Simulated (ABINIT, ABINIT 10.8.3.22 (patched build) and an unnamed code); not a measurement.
**LiBH4 (F-43m): Bethe-Salpeter spectra with ABINIT**

How far does the k mesh set the exciton binding of LiBH4 (F-43m)?

Main program and level: ABINIT 10.8.3.22 (patched build) and the unnamed code; PBEsol and many-body steps on it, plane waves.

Report form: the programs' logs are mostly left out.

## 1. Set-up

It takes space group F-43m (No. 216, cubic). The conventional cell has a = 5.711 Å, b = 5.711 Å, c = 5.711 Å, α = 90.00°, β = 90.00°, γ = 90.00°. Nearest to Li lie 12 H at 2.37 Å. Nearest to B lie 4 H at 1.22 Å. Nearest to H lie 1 B at 1.22 Å. Farther neighbours are not listed.

The cell and positions are those that the Materials Project relaxed with its own functionals (PBE, PBE+U or r2SCAN), kept fixed.

## 2. Empty states on the mesh, 4×4×4 mesh, 50 bands

This step: ABINIT 10.8.3.22 (patched build); DFT, PBEsol, plane waves, norm-conserving pseudopotentials.

The sums over transitions need many empty states on a uniform mesh; this step solves for them.

File run.abi:

```
acell 3*1.0 Angstrom
rprim 
  0.000000000000 2.855319000000 2.855319000000
  2.855319000000 0.000000000000 2.855319000000
  2.855319000000 2.855319000000 -0.000000000000
ntypat 3
znucl 3 5 1
natom 6
typat 1 2 3 3 3 3
xred 
  0.000000000000 0.000000000000 0.000000000000
  0.500000000000 0.500000000000 0.500000000000
  0.376786667500 0.376786667500 0.376786667500
  0.869639997500 0.376786667500 0.376786667500
  0.376786667500 0.376786667500 0.869639997500
  0.376786667500 0.869639997500 0.376786667500
pp_dirpath "pseudos"
pseudos "Li.upf, B.upf, H.upf"
ecut 34
ngkpt 4 4 4
nshiftk 1
shiftk 0 0 0
kptopt 1
chksymbreak 0
iscf -2
irdden 1
istwfk *1
nband 50
nbdbuf 4
tolwfr 1e-09
nstep 60
prtvol 0
indata_prefix "in"
outdata_prefix "out"
tmpdata_prefix "tmp"
```

Started as:

```sh
> abinit run.abi > log
```

Numbers from this step:

```yaml
gap: 5.992 eV
k_of_the_valence_top: 0, 0, 0
k_of_the_conduction_bottom: 0.5, 0, 0
least_direct_gap: 6.297 eV
k_points_computed: 8
lowest_point_of_the_top_converged_band_above_the_valence_top: 46.66 eV
```

On this mesh the gap is 5.992 eV.

The density comes from a self-consistent run that is not shown.

## 3. Screening, 4×4×4 mesh, 46 bands, screening to 119.7 eV

The RPA dielectric matrix is built and inverted for each q.

This step: RPA screening on PBEsol, plane waves, norm-conserving pseudopotentials.

Edit run.abi of step 2 so:

```diff
@@ -24,10 +24,11 @@
 chksymbreak 0
-iscf -2
-irdden 1
 istwfk *1
-nband 50
-nbdbuf 4
-tolwfr 1e-09
-nstep 60
-prtvol 0
+occopt 1
+irdwfk 1
+optdriver 3
+nband 46
+ecuteps 4.4
+inclvkb 2
+awtr 1
+symchi 1
 indata_prefix "in"
```

Started as:

```sh
> abinit run.abi > log
```

This step gave:

| Item | Value |
| --- | --- |
| ε∞ with local fields, on this mesh, along the program's q direction | 2.897 |
| the same without local fields | 3.267 |
| plasma frequency | 17.21 eV |
| plane waves in the screening matrix | 137 |

Local fields lower ε∞ by 11 %. On a Γ-centred mesh this coarse the value itself is usually too large, while a short band sum pulls it down.

## 4. Self-energy, 4×4×4 mesh, 46 bands, screening to 119.7 eV

The self-energy is evaluated for the states that the input lists, and the levels follow from it, in one-shot runs by the linearised quasiparticle equation.

This step: G0W0 on PBEsol, plane waves, norm-conserving pseudopotentials.

Edit run.abi of step 3 so:

```diff
@@ -27,8 +27,17 @@
 irdwfk 1
-optdriver 3
+optdriver 4
 nband 46
+gwcalctyp 0
+ecutsigx 34
+symsigma 1
+nkptgw 2
+kptgw 
+  0.0000000000 0.0000000000 0.0000000000
+  0.5000000000 0.0000000000 0.0000000000
+bdgw 
+  3 9
+  4 8
 ecuteps 4.4
-inclvkb 2
-awtr 1
-symchi 1
+irdscr 1
+ppmodel 1
 indata_prefix "in"
```

Started as:

```sh
> abinit run.abi > log
```

Numbers from this step:

| Property | Result |
| --- | --- |
| G0W0 gap on the points computed | 8.414 eV |
| starting gap on the mesh | 5.992 eV |
| k of the valence top | 0, 0, 0 |
| k of the conduction bottom | 0.5, 0, 0 |
| least direct G0W0 gap on the computed points | 8.752 eV |

The gap on the mesh goes from 5.99 eV to 8.41 eV, a correction of +2.42 eV.

The gap opens by 2.422 eV; the next steps shift the empty bands rigidly by 2.422 eV.

## 5. Excitons

Light makes an electron and a hole together. The Bethe-Salpeter equation adds their screened attraction and their exchange, in a window of bands around the gap.

This step: Bethe-Salpeter equation on PBEsol with a scissors shift, plane waves, norm-conserving pseudopotentials.

Edit run.abi of step 4 so:

```diff
@@ -27,17 +27,17 @@
 irdwfk 1
-optdriver 4
-nband 46
-gwcalctyp 0
-ecutsigx 34
-symsigma 1
-nkptgw 2
-kptgw 
-  0.0000000000 0.0000000000 0.0000000000
-  0.5000000000 0.0000000000 0.0000000000
-bdgw 
-  3 9
-  4 8
-ecuteps 4.4
+optdriver 99
+bs_calctype 1
+mbpt_sciss 2.422 eV
+bs_loband 3
+nband 10
+bs_exchange_term 1
+bs_coulomb_term 11
+bs_coupling 0
+bs_algorithm 1
+bs_freq_mesh 0 15 0.1 eV
+zcut 0.15 eV
+ecuteps 4
+ecutwfn 17
+inclvkb 2
 irdscr 1
-ppmodel 1
 indata_prefix "in"
```

Started as:

```sh
> abinit run.abi > log
```

Numbers from this step:

- direct gap of the transition levels: 8.719 eV
- transitions in the window: 960
- first strong exciton (over a fiftieth of the strongest listed): 7.592 eV
- lowest state: 7.592 eV
- binding of the lowest state below the direct gap: 1.127 eV
- Coulomb term of one mesh cell: 0.9810 eV

The binding is 1.1 times the screened Coulomb term of one mesh cell (0.98 eV), so it is not shown settled.

The lowest state lies at 7.592 eV, 1.127 eV under the direct gap.

Lines within 3 meV are set at the lowest of them, and the highest group, which the list may cut short, is left out. Exciton lines, with heights relative to the strongest:

| position (eV) | oscillator strength, relative |
| --- | --- |
| 7.592 | 100 |
| 7.614 | 76 |
| 7.622 | 74 |
| 7.643 | 2.2 |
| 7.672 | 7.0 |
| 7.677 | 5.1 |
| 7.763 | 4.4 |
| 7.770 | 4.4 |
| 8.137 | 69 |
| 8.154 | 49 |
| 8.187 | 54 |
| 8.208 | 35 |
| 8.239 | 3.1 |
| 8.242 | 15 |

The ε₂ has structure finer than the step of the table below, so its rows give means over 0.5 eV, whole bins alone (the curve runs from 0 to 15 eV). Peaks (eV: height): BSE 7.60: 13.4, 8.20: 11.8, 8.80: 7.42, 10.00: 5.36, 11.80: 4.04; no electron-hole interaction 9.80: 13.8, 11.20: 7.26, 12.80: 6.93; Kohn-Sham, no shift 7.40: 14.0, 8.80: 7.20, 10.40: 6.99.

Mean over the three Cartesian directions of q; broadening 0.15 eV; transition window only. Limits: finite bands, cutoff and mesh; coarse k mesh; exciton not shown settled in the k mesh. ε₂ against photon energy; means over each step:

| photon energy (eV) | BSE | no electron-hole interaction | Kohn-Sham, no shift |
| --- | --- | --- | --- |
| 0.5 | 0.00372 | 0.00212 | 0.00475 |
| 1.0 | 0.00761 | 0.00428 | 0.00972 |
| 1.5 | 0.0118 | 0.00657 | 0.0152 |
| 2.0 | 0.0166 | 0.00906 | 0.0216 |
| 2.5 | 0.0222 | 0.0118 | 0.0294 |
| 3.0 | 0.0292 | 0.0150 | 0.0395 |
| 3.5 | 0.0380 | 0.0188 | 0.0531 |
| 4.0 | 0.0499 | 0.0234 | 0.0728 |
| 4.5 | 0.0667 | 0.0291 | 0.104 |
| 5.0 | 0.0921 | 0.0364 | 0.162 |
| 5.5 | 0.134 | 0.0463 | 0.301 |
| 6.0 | 0.213 | 0.0601 | 1.18 |
| 6.5 | 0.402 | 0.0808 | 2.49 |
| 7.0 | 1.18 | 0.114 | 6.42 |
| 7.5 | 7.96 | 0.178 | 10.0 |
| 8.0 | 8.48 | 0.347 | 3.40 |
| 8.5 | 6.79 | 1.54 | 4.03 |
| 9.0 | 5.07 | 2.69 | 6.36 |
| 9.5 | 2.74 | 7.42 | 2.76 |
| 10.0 | 4.36 | 9.15 | 2.99 |
| 10.5 | 2.84 | 2.98 | 5.54 |
| 11.0 | 1.69 | 4.75 | 3.04 |
| 11.5 | 2.46 | 5.82 | 1.78 |
| 12.0 | 3.12 | 2.57 | 1.11 |
| 12.5 | 1.77 | 3.53 | 0.725 |
| 13.0 | 1.46 | 5.27 | 0.476 |
| 13.5 | 0.894 | 2.74 | 0.280 |
| 14.0 | 0.700 | 1.69 | 0.144 |
| 14.5 | 0.529 | 1.01 | 0.0850 |

## 6. Triplet (no exchange term)

Edit run.abi of step 5 so:

```diff
@@ -31,4 +31,4 @@
 bs_loband 3
-nband 10
-bs_exchange_term 1
+nband 9
+bs_exchange_term 0
 bs_coulomb_term 11
@@ -36,3 +36,3 @@
 bs_algorithm 1
-bs_freq_mesh 0 15 0.1 eV
+bs_freq_mesh 0 13 0.1 eV
 zcut 0.15 eV
```

Started as:

```sh
> abinit run.abi > log
```

The lowest triplet lies at 7.474 eV; without spin-orbit coupling triplets are dark, so no spectrum is read.

## 7. Beyond Tamm-Dancoff

Edit run.abi of step 6 so:

```diff
@@ -32,5 +32,5 @@
 nband 9
-bs_exchange_term 0
+bs_exchange_term 1
 bs_coulomb_term 11
-bs_coupling 0
+bs_coupling 1
 bs_algorithm 1
```

Started as:

```sh
> abinit run.abi > log
```

Numbers from this step:

```
direct gap of the transition levels              : 8.719 eV
transitions in the window                        : 768
lowest state                                     : 7.6 eV
binding of the lowest state below the direct gap : 1.119 eV
Coulomb term of one mesh cell                    : 0.9810 eV
```

The binding is 1.1 times the screened Coulomb term of one mesh cell (0.98 eV), so it is not shown settled.

The lowest state lies at 7.600 eV, 1.119 eV under the direct gap.

## 8. RPA with local fields (no direct term)

Edit run.abi of step 7 so:

```diff
@@ -31,8 +31,8 @@
 bs_loband 3
-nband 9
+nband 10
 bs_exchange_term 1
-bs_coulomb_term 11
-bs_coupling 1
-bs_algorithm 1
-bs_freq_mesh 0 13 0.1 eV
+bs_coulomb_term 0
+bs_coupling 0
+bs_algorithm 2
+bs_freq_mesh 0 15 0.1 eV
 zcut 0.15 eV
@@ -42,2 +42,4 @@
 irdscr 1
+bs_haydock_niter 300
+bs_haydock_tol -0.02 0
 indata_prefix "in"
```

Started as:

```sh
> abinit run.abi > log
```

Numbers from this step:

| Quantity | Value |
| --- | --- |
| direct gap of the transition levels | 8.719 eV |
| transitions in the window | 960 |

## 9. Dielectric constant by perturbation theory

This step: unnamed code; DFT, PBEsol, linear response to an electric field, plane waves, PAW.

The response to a uniform field gives ε∞, a yardstick for the screening that GW builds on its mesh.

File input.yaml:

```yaml
crystal:
  lattice:
    - [0.0, 2.855319, 2.855319]
    - [2.855319, 0.0, 2.855319]
    - [2.855319, 2.855319, 0.0]
  atoms:
    - { symbol: Li, position: [0.0, 0.0, 0.0] }
    - { symbol: B, position: [0.5, 0.5, 0.5] }
    - { symbol: H, position: [0.3767866675, 0.3767866675, 0.3767866675] }
    - { symbol: H, position: [0.8696399975, 0.3767866675, 0.3767866675] }
    - { symbol: H, position: [0.3767866675, 0.3767866675, 0.8696399975] }
    - { symbol: H, position: [0.3767866675, 0.8696399975, 0.3767866675] }
kpoints:
  mp_grid: { grid: [6, 6, 6] }
hamiltonian:
  xc: pbesol
scf:
  occupations: { method: fixed }
dielectric: {}
```

Started as:

```sh
> dft run input.yaml --threads 1 --pin off --max-ram 1382MiB --backend cpu --events-out ev --progress --plain --runs-dir out
```

Wall time 14 s (1 thread); peak memory 0.34 GiB.

The field response gives a mean ε∞ of 3.03, which the model screening below takes as its input.

## 10. Model screening

This step: ABINIT 10.8.3.22 (patched build); Bethe-Salpeter equation on PBEsol with a scissors shift, plane waves, norm-conserving pseudopotentials.

Edit run.abi of step 8 so:

```diff
@@ -33,3 +33,3 @@
 bs_exchange_term 1
-bs_coulomb_term 0
+bs_coulomb_term 21
 bs_coupling 0
@@ -41,3 +41,4 @@
 inclvkb 2
-irdscr 1
+mdf_epsinf 3.03
+irdden 1
 bs_haydock_niter 300
```

Started as:

```sh
> abinit run.abi > log
```

This step gave:

| Item | Value |
| --- | --- |
| direct gap of the transition levels | 8.719 eV |
| transitions in the window | 960 |
| Coulomb term of one mesh cell | 0.9368 eV |

The ε₂ has structure finer than the step of the table below, so its rows give means over 0.5 eV, whole bins alone (the curve runs from 0 to 15 eV). Peaks (eV: height): BSE 7.70: 11.6, 8.30: 12.4, 8.80: 8.30, 10.10: 6.08, 11.90: 4.31; no electron-hole interaction 9.80: 13.8, 11.20: 7.26, 12.80: 6.93; Kohn-Sham, no shift 7.40: 14.0, 8.80: 7.20, 10.40: 6.99.

Mean over the three Cartesian directions of q; broadening 0.15 eV; transition window only. Limits: finite bands, cutoff and mesh; coarse k mesh; exciton not shown settled in the k mesh. ε₂ against photon energy; means over each step:

| photon energy (eV) | BSE | no electron-hole interaction | Kohn-Sham, no shift |
| --- | --- | --- | --- |
| 0.5 | 0.00352 | 0.00212 | 0.00475 |
| 1.0 | 0.00718 | 0.00428 | 0.00972 |
| 1.5 | 0.0112 | 0.00657 | 0.0152 |
| 2.0 | 0.0156 | 0.00906 | 0.0216 |
| 2.5 | 0.0209 | 0.0118 | 0.0294 |
| 3.0 | 0.0273 | 0.0150 | 0.0395 |
| 3.5 | 0.0354 | 0.0188 | 0.0531 |
| 4.0 | 0.0462 | 0.0234 | 0.0728 |
| 4.5 | 0.0612 | 0.0291 | 0.104 |
| 5.0 | 0.0834 | 0.0364 | 0.162 |
| 5.5 | 0.119 | 0.0463 | 0.301 |
| 6.0 | 0.184 | 0.0601 | 1.18 |
| 6.5 | 0.328 | 0.0808 | 2.49 |
| 7.0 | 0.822 | 0.114 | 6.42 |
| 7.5 | 5.56 | 0.178 | 10.0 |
| 8.0 | 8.13 | 0.347 | 3.40 |
| 8.5 | 8.07 | 1.54 | 4.03 |
| 9.0 | 5.77 | 2.69 | 6.36 |
| 9.5 | 2.65 | 7.42 | 2.76 |
| 10.0 | 4.34 | 9.15 | 2.99 |
| 10.5 | 3.38 | 2.98 | 5.54 |
| 11.0 | 1.81 | 4.75 | 3.04 |
| 11.5 | 2.29 | 5.82 | 1.78 |
| 12.0 | 3.39 | 2.57 | 1.11 |
| 12.5 | 1.92 | 3.53 | 0.725 |
| 13.0 | 1.58 | 5.27 | 0.476 |
| 13.5 | 1.04 | 2.74 | 0.280 |
| 14.0 | 0.743 | 1.69 | 0.144 |
| 14.5 | 0.603 | 1.01 | 0.0850 |

## 11. Empty states on the mesh, 6×6×6 mesh, 23 bands

This step: DFT, PBEsol, plane waves, norm-conserving pseudopotentials.

Edit run.abi of step 10 so:

```diff
@@ -19,28 +19,15 @@
 ecut 34
-ngkpt 4 4 4
+ngkpt 6 6 6
 nshiftk 1
-shiftk 0 0 0
-kptopt 1
+shiftk 0.11 0.21 0.31
+kptopt 3
 chksymbreak 0
+iscf -2
+irdden 1
 istwfk *1
-occopt 1
-irdwfk 1
-optdriver 99
-bs_calctype 1
-mbpt_sciss 2.422 eV
-bs_loband 3
-nband 10
-bs_exchange_term 1
-bs_coulomb_term 21
-bs_coupling 0
-bs_algorithm 2
-bs_freq_mesh 0 15 0.1 eV
-zcut 0.15 eV
-ecuteps 4
-ecutwfn 17
-inclvkb 2
-mdf_epsinf 3.03
-irdden 1
-bs_haydock_niter 300
-bs_haydock_tol -0.02 0
+nband 23
+nbdbuf 4
+tolwfr 1e-09
+nstep 60
+prtvol 0
 indata_prefix "in"
```

Started as:

```sh
> abinit run.abi > log
```

This step gave:

```yaml
gap: 6.038 eV
k_of_the_valence_top: 0.0183, 0.035, 0.0517
k_of_the_conduction_bottom: -0.4817, -0.465, -0.4483
least_direct_gap: 6.337 eV
k_points_computed: 216
lowest_point_of_the_top_converged_band_above_the_valence_top: 22.06 eV
```

On this mesh the gap is 6.038 eV.

## 12. Denser, shifted k mesh (6×6×6)

This step: Bethe-Salpeter equation on PBEsol with a scissors shift, plane waves, norm-conserving pseudopotentials.

Edit run.abi of step 11 so:

```diff
@@ -24,10 +24,23 @@
 chksymbreak 0
-iscf -2
+istwfk *1
+occopt 1
+irdwfk 1
+optdriver 99
+bs_calctype 1
+mbpt_sciss 2.422 eV
+bs_loband 3
+nband 10
+bs_exchange_term 1
+bs_coulomb_term 21
+bs_coupling 0
+bs_algorithm 2
+bs_freq_mesh 0 15 0.1 eV
+zcut 0.15 eV
+ecuteps 3
+ecutwfn 17
+inclvkb 2
+mdf_epsinf 3.03
 irdden 1
-istwfk *1
-nband 23
-nbdbuf 4
-tolwfr 1e-09
-nstep 60
-prtvol 0
+bs_haydock_niter 300
+bs_haydock_tol -0.02 0
 indata_prefix "in"
```

Started as:

```sh
> abinit run.abi > log
```

Numbers from this step:

```
direct gap of the transition levels : 8.759 eV
transitions in the window           : 3240
Coulomb term of one mesh cell       : 0.6245 eV
```

(Part 1 of 2 ends here.)

[Paths, hosts, dates, memory and timing lines, banners, echoed tables and standing remarks are left out of the program output.]

[Logs are printed without paths, hosts, clocks, repeated set-up lines and the standing remarks that a program may print on its own settings, such as how far it seeks lower states.]

[Runs of the session that timed out or met a known fault of the program may be left out.]

[Hosts, paths, dates, database ids (printed as entryN), source tags and the programs' standing remarks are cut or masked in the printed files.]

[G0W0 gaps are taken among the corrected bands and points alone; a level outside them can change the order at an edge.]

[Where the unnamed code stands beside ABINIT at settings called matched, ABINIT's density can come from a denser mesh and the files from another edition; pairs whose starting gaps differed by over 0.03 eV were left out, so agreement reads better than it is.]
